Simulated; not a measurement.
## Magnetic state of Fe from several starts

Wanted: the moments of Fe and the energy of each order that was tried.

Method: PBE; plane-wave spin-polarised DFT, collinear, PAW, self-consistent single point; PAW set soft_1.

The database entry behind the starting cell differs from later determinations by our own check (an axis about 0.7 % long against later determinations), so it need not match the best structure at ambient conditions.

## (1) The starting structure

Symmetry: Im-3m, No. 229, cubic system. The conventional cell has a = 2.886 Å, b = 2.886 Å, c = 2.886 Å, α = 90.00°, β = 90.00°, γ = 90.00°. Nearest to Fe lie 8 Fe at 2.50 Å.

## (2) Order 1, typed as ferro +

The first start has every moment pointing the same way.

input.yaml

```yaml
crystal:
  lattice:
    - [-1.443, 1.443, 1.443]
    - [1.443, -1.443, 1.443]
    - [1.443, 1.443, -1.443]
  atoms:
    - { symbol: Fe, position: [0.0, 0.0, 0.0], spin: 2.8 }
magnetization:
  spin_polarized: true
kpoints:
  mp_grid: { grid: [14, 14, 14] }
hamiltonian:
  xc: pbe
  pseudopotentials: { kind: paw, paw: { folder: soft_1 } }
scf:
  occupations: { method: fermi_dirac, width: 0.05 }
  lower_state_search: "off"
checkpoint:
  write: ground.run
  compress: false
  write_wavefunctions: false
  write_every: 100000
```

Run with:

```bash
dft run input.yaml --threads 4 --pin off --max-ram 8192MiB --backend cpu --events-out ev --progress --plain --runs-dir out
```

Numbers of over 12 decimals in the logs are rounded to 6 here.

Output:

```text
Engine: dft, x86_64-unknown-linux-gnu
Pseudopotentials: kind: paw
Pseudopotential: Fe, paw, valence charge 16, recommended cutoff 420 eV (normal), soft_1/Fe.paw
Functional definition: PBE
  parameter kappa = 0.804
  parameter beta = 0.066725
  exchange = pbe_x(kappa = kappa, mu = beta*pi^2/3)
  correlation = pbe_c(beta = beta)
Crystal: 1 atoms, lattice volume = 12.019 Å³
Basis set: ecut = 420 eV, 225 PW (Γ)
Bands: 14, of which v1, the nominal top of the filled ones, is band 8 counted from 1 (7 counted from 0)
Symmetry: 48 space group operations
Space group: Im-3m (ITA 229), of the structure as read, at distance tolerance 2.3e-5 Å
Magnetic group: BNS 229.140 (UNI 1642), of the structure as read, at distance tolerance 2.3e-5 Å
k-points: 104 of 2744
Non-local potential: Fe, projectors of the file, l = 0: 3, l = 1: 2, l = 2: 3, l = 3: 1
PAW form: soft (Blöchl's): semilocal exchange-correlation on the pseudo side does not see the compensation charge
PAW one-centre angular grid: Fe, 590 points (default); XC on 64 Gauss nodes
Initial density: superposition of atomic densities (chi_scale 0.1, normalization cell)
Starting moments: Σ|m| = 2.8 μB on 1 of 1 site
Initial wavefunctions: pseudopotential atomic-orbital guess
Functional: x = pbe(κ = 0.804, μ = 0.219515), c = pbe(β = 0.066725)
iter 1 solved again at ethr=1.18e-3 eV; its pass at ethr=3.10e-3 eV (dr2=1.90e-1 eV) is discarded
SCF iter   1: F=—  HF=-4480.301795 eV  |F-HF|=—  |Δ(HF+E_count)|=         —  Δρ=4.77e-2 (↑4.77e-2 ↓2.90e-2)  dr2=1.90e-1  dr2_m=1.05e-1  M=2.403 μB ∫|m|=2.423 μB  β_m=0.30  ethr=1.18e-3  ⟨swp⟩=1.0  Hψ=18474  notcnv=0
preconditioner: auto → none  [metal: Δε(μ)=0.009 eV  Ē_g=14.324 eV  σ=0.050 eV  W_gap=0.05  n_scr=0 (ndim 8)  ℏωp=30.3 eV  f_vac=0.000  D(μ)=1.11/eV (n_scr^D=12)]
SCF iter   2: F=—  HF=-4480.357411 eV  |F-HF|=—  |Δ(HF+E_count)|=   5.56e-2  Δρ=2.20e-2 (↑1.58e-2 ↓2.20e-2)  dr2=3.15e-3  dr2_m=3.69e-2  M=2.420 μB ∫|m|=2.459 μB  β_m=0.30  ethr=1.18e-3  ⟨swp⟩=2.6  Hψ=4921  notcnv=0
SCF iter   3: F=—  HF=-4480.402868 eV  |F-HF|=—  |Δ(HF+E_count)|=   4.55e-2  Δρ=1.70e-2 (↑1.62e-2 ↓1.70e-2)  dr2=5.69e-3  dr2_m=2.71e-2  M=2.380 μB ∫|m|=2.437 μB  β_m=0.30  ethr=1.97e-5  ⟨swp⟩=2.4  Hψ=6357  notcnv=0  defer=65
SCF iter   4: F=—  HF=-4480.429545 eV  |F-HF|=—  |Δ(HF+E_count)|=   2.67e-2  Δρ=1.28e-2 (↑1.14e-2 ↓1.28e-2)  dr2=2.74e-3  dr2_m=1.53e-2  M=2.366 μB ∫|m|=2.437 μB  β_m=0.30  ethr=1.97e-5  ⟨swp⟩=2.1  Hψ=5434  notcnv=0  defer=84
SCF iter   5: F=—  HF=-4480.445850 eV  |F-HF|=—  |Δ(HF+E_count)|=   1.63e-2  Δρ=1.01e-2 (↑9.43e-3 ↓1.01e-2)  dr2=1.20e-4  dr2_m=1.04e-2  M=2.344 μB ∫|m|=2.427 μB  β_m=0.30  ethr=1.71e-5  ⟨swp⟩=2.0  Hψ=4332  notcnv=0  defer=89
SCF iter   6: F=—  HF=-4480.455953 eV  |F-HF|=—  |Δ(HF+E_count)|=   1.01e-2  Δρ=7.94e-3 (↑7.69e-3 ↓7.94e-3)  dr2=8.66e-5  dr2_m=6.69e-3  M=2.330 μB ∫|m|=2.422 μB  β_m=0.30  ethr=7.49e-7  ⟨swp⟩=2.0  Hψ=4879  notcnv=0  defer=94
SCF iter   7: F=—  HF=-4480.461793 eV  |F-HF|=—  |Δ(HF+E_count)|=   5.84e-3  Δρ=6.51e-3 (↑6.51e-3 ↓6.43e-3)  dr2=3.51e-5  dr2_m=4.60e-3  M=2.316 μB ∫|m|=2.415 μB  β_m=0.30  ethr=5.41e-7  ⟨swp⟩=2.0  Hψ=4508  notcnv=0  defer=94
SCF iter   8: F=—  HF=-4480.465341 eV  |F-HF|=—  |Δ(HF+E_count)|=   3.55e-3  Δρ=5.37e-3 (↑5.37e-3 ↓5.24e-3)  dr2=4.03e-5  dr2_m=3.08e-3  M=2.305 μB ∫|m|=2.410 μB  β_m=0.30  ethr=2.19e-7  ⟨swp⟩=2.0  Hψ=4623  notcnv=0  defer=94
Mixer restart at iter 8: flushing history
spin-set hold released at iteration 8 (site moments contracting): the magnetisation degrees of freedom join the quasi-Newton model from the next iteration; the mixer history was flushed
SCF iter   9: F=—  HF=-4480.467472 eV  |F-HF|=—  |Δ(HF+E_count)|=   2.13e-3  Δρ=4.37e-3 (↑4.24e-3 ↓4.37e-3)  dr2=9.59e-6  dr2_m=2.04e-3  M=2.297 μB ∫|m|=2.407 μB  β_m=0.58  ethr=2.19e-7  ⟨swp⟩=2.5  Hψ=4592  notcnv=0  defer=94
SCF iter  10: F=—  HF=-4480.470953 eV  |F-HF|=—  |Δ(HF+E_count)|=   3.48e-3  Δρ=2.89e-3 (↑2.89e-3 ↓9.51e-4)  dr2=5.21e-4  dr2_m=3.30e-4  M=2.264 μB ∫|m|=2.388 μB  β_m=0.61  ethr=5.99e-8  ⟨swp⟩=3.7  Hψ=7066  notcnv=0  defer=98
SCF iter  11: F=—  HF=-4480.470925 eV  |F-HF|=—  |Δ(HF+E_count)|=   2.85e-5  Δρ=9.52e-4 (↑2.72e-4 ↓9.52e-4)  dr2=5.61e-5  dr2_m=3.47e-5  M=2.260 μB ∫|m|=2.387 μB  β_m=0.76  ethr=5.99e-8  ⟨swp⟩=2.6  Hψ=5416  notcnv=0  defer=98
SCF iter  12: F=—  HF=-4480.470969 eV  |F-HF|=—  |Δ(HF+E_count)|=   4.48e-5  Δρ=4.32e-4 (↑4.32e-4 ↓2.54e-4)  dr2=2.74e-6  dr2_m=1.29e-5  M=2.255 μB ∫|m|=2.380 μB  β_m=0.88  ethr=5.99e-8  ⟨swp⟩=2.0  Hψ=4403  notcnv=0  defer=98
SCF iter  13: F=—  HF=-4480.470978 eV  |F-HF|=—  |Δ(HF+E_count)|=   8.40e-6  Δρ=7.41e-5 (↑7.41e-5 ↓5.26e-5)  dr2=1.20e-7  dr2_m=4.05e-7  M=2.253 μB ∫|m|=2.377 μB  β_m=0.94  ethr=1.71e-8  ⟨swp⟩=2.3  Hψ=3897  notcnv=0  defer=98
SCF iter  14: F=-4480.470978 eV  HF=-4480.470978 eV  |F-HF|=8.36e-10  |Δ(HF+E_count)|=   6.45e-7  Δρ=3.86e-6 (↑3.86e-6 ↓3.00e-6)  dr2=1.78e-9  dr2_m=7.02e-10  M=2.254 μB ∫|m|=2.377 μB  ethr=6.25e-10  ⟨swp⟩=2.8  Hψ=5699  notcnv=0
SCF 1 converged in 14 iterations: F = -4480.470978 eV  dr2 = 1.78e-9
  greatest PAW one-centre occupation: 1.001 electrons in one spin orbital (limit 2), on the Fe atom at site 0 (counted from 0), in its partial waves of l = 1
SCF converged after 14 iterations
Magnetization: 2.2536 μB (9.1268 up, 6.8732 down)
Absolute magnetization: 2.3773 μB (∫|ρ↑−ρ↓|, with the PAW one-centre terms)
Spin contamination: 0.0415 ħ² per cell (⟨S²⟩ above its minimum at these occupations)
Per-site moments (μB) at R_I (Å): [(2.305850, 1.030982)]
Free energy (F): -4480.470978 eV
Harris-Foulkes:  -4480.470978 eV  (|F-HF|=8.36e-10)
Internal energy: -4480.462969 eV  (E = F + TS)
E sigma→0 (E₀):  -4480.466974 eV
Entropy (-TS):   -0.008009 eV (-8.009 meV/atom)
Fermi energy:    17.135273 eV
--- Per-component energies (eV) ---
  E_band       = -231.588572
  E_kinetic    = 329.140719
  E_local      = -2182.027637  (includes V_loc(G=0)·N_el)
  E_nonlocal   = 289.456901
  E_hartree    = 899.128268
  E_xc         = -110.164149
  E_vxc        = -141.477531  (∫ρ·V_xc dr)
  E_paw        = -1381.786073  (= ΣΔE_a)
  E_vpaw       = -324.939038  (= ΣTr[D̂ρ^β])
  E_aug_tail   = -0.001036  (compensation charges beyond the density's cutoff)
  E_ewald      = -2324.209962
  E_smearing   = -0.008009  (= −TS)
  E_closure    = 0.000000  (closes the sum)
  Σ components = -4480.470978   (vs F -4480.470978, Δ=0.00e0)
```

Elapsed: 1.7 s, on 4 threads of Intel Xeon at 2.70GHz, shared host; peak memory 0.27 GiB; 4.7 s of CPU time.

Site moment by atom:

```csv
atom,site moment (μB)
Fe1,2.31
```

The run ends ferromagnetic, with moments up to 2.31 μB.

## (3) Run 2 (antiferro q=(0,0,1/2) +−)

Wavevectors q are in fractions of the reciprocal vectors of the first cell as typed.

Opposed moments come next; the k mesh has the same density, so that energies compare.

This order needs a doubled cell of 2 atoms.

input.yaml, the sections that differ from step 2:

```yaml
crystal:
  lattice:
    - [-1.443, 1.443, 1.443]
    - [1.443, -1.443, 1.443]
    - [2.886, 2.886, -2.886]
  atoms:
    - { symbol: Fe, position: [0.0, 0.0, 0.0], spin: 2.8 }
    - { symbol: Fe, position: [0.0, 0.0, 0.5], spin: -2.8 }
kpoints:
  mp_grid: { grid: [14, 14, 7] }
# magnetization, hamiltonian, scf, checkpoint: as in step 2
```

Output:

```text
[...]
Crystal: 2 atoms, lattice volume = 24.037 Å³
Basis set: ecut = 420 eV, 459 PW (Γ)
Bands: 23, of which v1, the nominal top of the filled ones, is band 16 counted from 1 (15 counted from 0)
Symmetry: 8 space group operations
[...]
k-points: 228 of 1372
[...]
Starting moments: Σ|m| = 5.6 μB on 2 of 2 sites
Starting magnetic order: antiferromagnet; a translation exchanges its spin sublattices: spin-degenerate at every k-point
[...]
SCF iter  18: F=-8960.508528 eV  HF=-8960.508528 eV  |F-HF|=1.97e-9  |Δ(HF+E_count)|=   4.89e-8  Δρ=4.98e-6 (↑4.98e-6 ↓4.98e-6)  dr2=3.23e-9  dr2_m=3.43e-9  M=0.000 μB ∫|m|=4.353 μB  ethr=3.13e-10  ⟨swp⟩=1.0  Hψ=14391  notcnv=0
SCF 1 converged in 18 iterations: F = -8960.508528 eV  dr2 = 3.23e-9
[...]
SCF converged after 18 iterations
Magnetization: 0.0000 μB (16.0000 up, 16.0000 down)
Absolute magnetization: 4.3533 μB (∫|ρ↑−ρ↓|, with the PAW one-centre terms)
[...]
Per-site moments (μB) at R_I (Å): [(2.106915, 1.030982), (-2.106915, 1.030982)]
Free energy (F): -8960.508528 eV
[...]
Internal energy: -8960.481635 eV  (E = F + TS)
E sigma→0 (E₀):  -8960.495081 eV
Entropy (-TS):   -0.026893 eV (-13.446 meV/atom)
Fermi energy:    17.488260 eV
[...]
```

Wall time 4.6 s (4 threads); peak memory 0.44 GiB; 16 s of CPU time.

Site moment by atom:

```csv
atom,site moment (μB)
Fe1,2.11
Fe2,-2.11
```

The run ends antiferromagnetic, with moments up to 2.11 μB, 217 meV an atom above the first run in free energy.

## (4) Order 3, typed as antiferro q=(1/2,1/2,1/2) +−

The density is converged from the given moments; the state reached depends on that start.

The cell is doubled to 2 atoms to hold this order.

This run holds the same structure in another cell (a 2.499 → 4.999 Å, b 2.499 → 2.886 Å, c 4.999 → 2.886 Å, α 109.5 → 90.0°, β 109.5 → 54.7°, γ 109.5 → 54.7°).

input.yaml, the sections that differ from step 3:

```yaml
crystal:
  lattice:
    - [-2.886, 2.886, 2.886]
    - [0.0, 0.0, 2.886]
    - [0.0, 2.886, 0.0]
  atoms:
    - { symbol: Fe, position: [0.0, 0.0, 0.0], spin: 2.8 }
    - { symbol: Fe, position: [0.5, 0.0, 0.0], spin: -2.8 }
kpoints:
  mp_grid: { grid: [7, 14, 14] }
# magnetization, hamiltonian, scf, checkpoint: as in step 3
```

Output:

```text
[...]
Crystal: 2 atoms, lattice volume = 24.037 Å³
Basis set: ecut = 420 eV, 461 PW (Γ)
Bands: 23, of which v1, the nominal top of the filled ones, is band 16 counted from 1 (15 counted from 0)
Symmetry: 48 space group operations
[...]
k-points: 60 of 1372
[...]
Starting moments: Σ|m| = 5.6 μB on 2 of 2 sites
[...]
SCF iter  22: F=-8960.022434 eV  HF=-8960.022434 eV  |F-HF|=1.22e-9  |Δ(HF+E_count)|=   9.84e-8  Δρ=5.88e-6 (↑5.88e-6 ↓5.88e-6)  dr2=3.19e-9  dr2_m=4.49e-9  M=0.000 μB ∫|m|=3.699 μB  ethr=3.13e-10  ⟨swp⟩=1.6  Hψ=3629  notcnv=0
SCF 1 converged in 22 iterations: F = -8960.022434 eV  dr2 = 3.19e-9
[...]
SCF converged after 22 iterations
Magnetization: 0.0000 μB (16.0000 up, 16.0000 down)
Absolute magnetization: 3.6992 μB (∫|ρ↑−ρ↓|, with the PAW one-centre terms)
[...]
Per-site moments (μB) at R_I (Å): [(1.779710, 1.030982), (-1.779710, 1.030982)]
Free energy (F): -8960.022434 eV
[...]
Internal energy: -8959.977738 eV  (E = F + TS)
E sigma→0 (E₀):  -8960.000086 eV
Entropy (-TS):   -0.044695 eV (-22.348 meV/atom)
Fermi energy:    17.501403 eV
[...]
```

Elapsed: 2.1 s, on 4 threads; peak memory 0.32 GiB; 6.3 s of CPU time.

Site moment by atom:

```csv
atom,site moment (μB)
Fe1,1.78
Fe2,-1.78
```

The run ends antiferromagnetic, with moments up to 1.78 μB, 460 meV an atom above the first run in free energy.

## (5) Ranking

Lowest of the starts tried; no proof of the ground state. Ranking, by row:

```csv
typed order,final state,order kept,energy over the lowest (meV an atom),energy (meV a magnetic atom),largest moment (μB),net moment (μB a cell),atoms
ferro +,ferromagnetic,yes,0,0,2.306,2.254,1
"antiferro q=(0,0,1/2) +-",antiferromagnetic,yes,216.7,216.7,2.107,0,2
"antiferro q=(1/2,1/2,1/2) +-",antiferromagnetic,yes,459.8,459.8,1.78,0,2
```

## (6) Against a Heisenberg model

Couplings from a run on the lowest state (constrained moments), the nearest shells, then any above a tenth of the largest J:

```csv
pair,distance (Å),mean J (meV),range within the shell (meV)
Fe–Fe,2.50,10.0,0
Fe–Fe,2.89,14.5,0
Fe–Fe,4.08,-0.127,0
Fe–Fe,4.79,-2.83,0
Fe–Fe,5.00,1.06,0
Fe–Fe,5.77,-0.217,0
Fe–Fe,6.29,-0.00495,0
Fe–Fe,6.45,-0.00982,0
Fe–Fe,7.50,0.942,2.1
Fe–Fe,10.00,-1.65,0
```

With E = −Σ J e·e over ordered pairs, summed pair by pair out to 10.31 Å, the orders cost (meV a magnetic atom):

```csv
typed order,self-consistent,from the couplings
ferro +,0.0,0.0
"antiferro q=(0,0,1/2) +-",216.7,146.9
"antiferro q=(1/2,1/2,1/2) +-",459.8,91.8
```

## (7) Results

```yaml
lowest_state_found: ferromagnetic (typed ferro +)
largest_site_moment_in_that_state: 2.31 μB
net_moment_a_cell_in_that_state: 2.25 μB
next_state: antiferromagnetic, 217 meV a magnetic atom higher
```

In words: Of the runs that finished, the ferromagnetic state from the start «ferro +» lies lowest, with moments up to 2.31 μB, 217 meV a magnetic atom below the next, an antiferromagnetic state. The couplings rank the orders otherwise than the self-consistent runs; why was not tested.

Caveats: Only free energies at a smearing of 0.05 eV are compared; with states at the Fermi level the differences shift at zero width. Only 3 distinct collinear end states were compared; further patterns, canted and longer-period orders are not in the ranking. The cell is a database entry; whether it is the phase that this substance takes at low temperature was not checked, so the results belong to this structure alone. The program's own search for lower states was off in the run that this rests on.

[Logs and program files are shortened in this print: banners, set-up blocks, solver, clock and traceback lines can be left out without a mark of their own.]

[Logs are printed without paths, hosts, clocks, repeated set-up lines and the standing remarks that a program may print on its own settings, such as how far it seeks lower states.]

[Hosts, paths, dates, database ids (printed as entryN), source tags and the programs' standing remarks are cut or masked in the printed files.]

[Where a cell is said to come from a database of computed structures, the database is the Materials Project.]
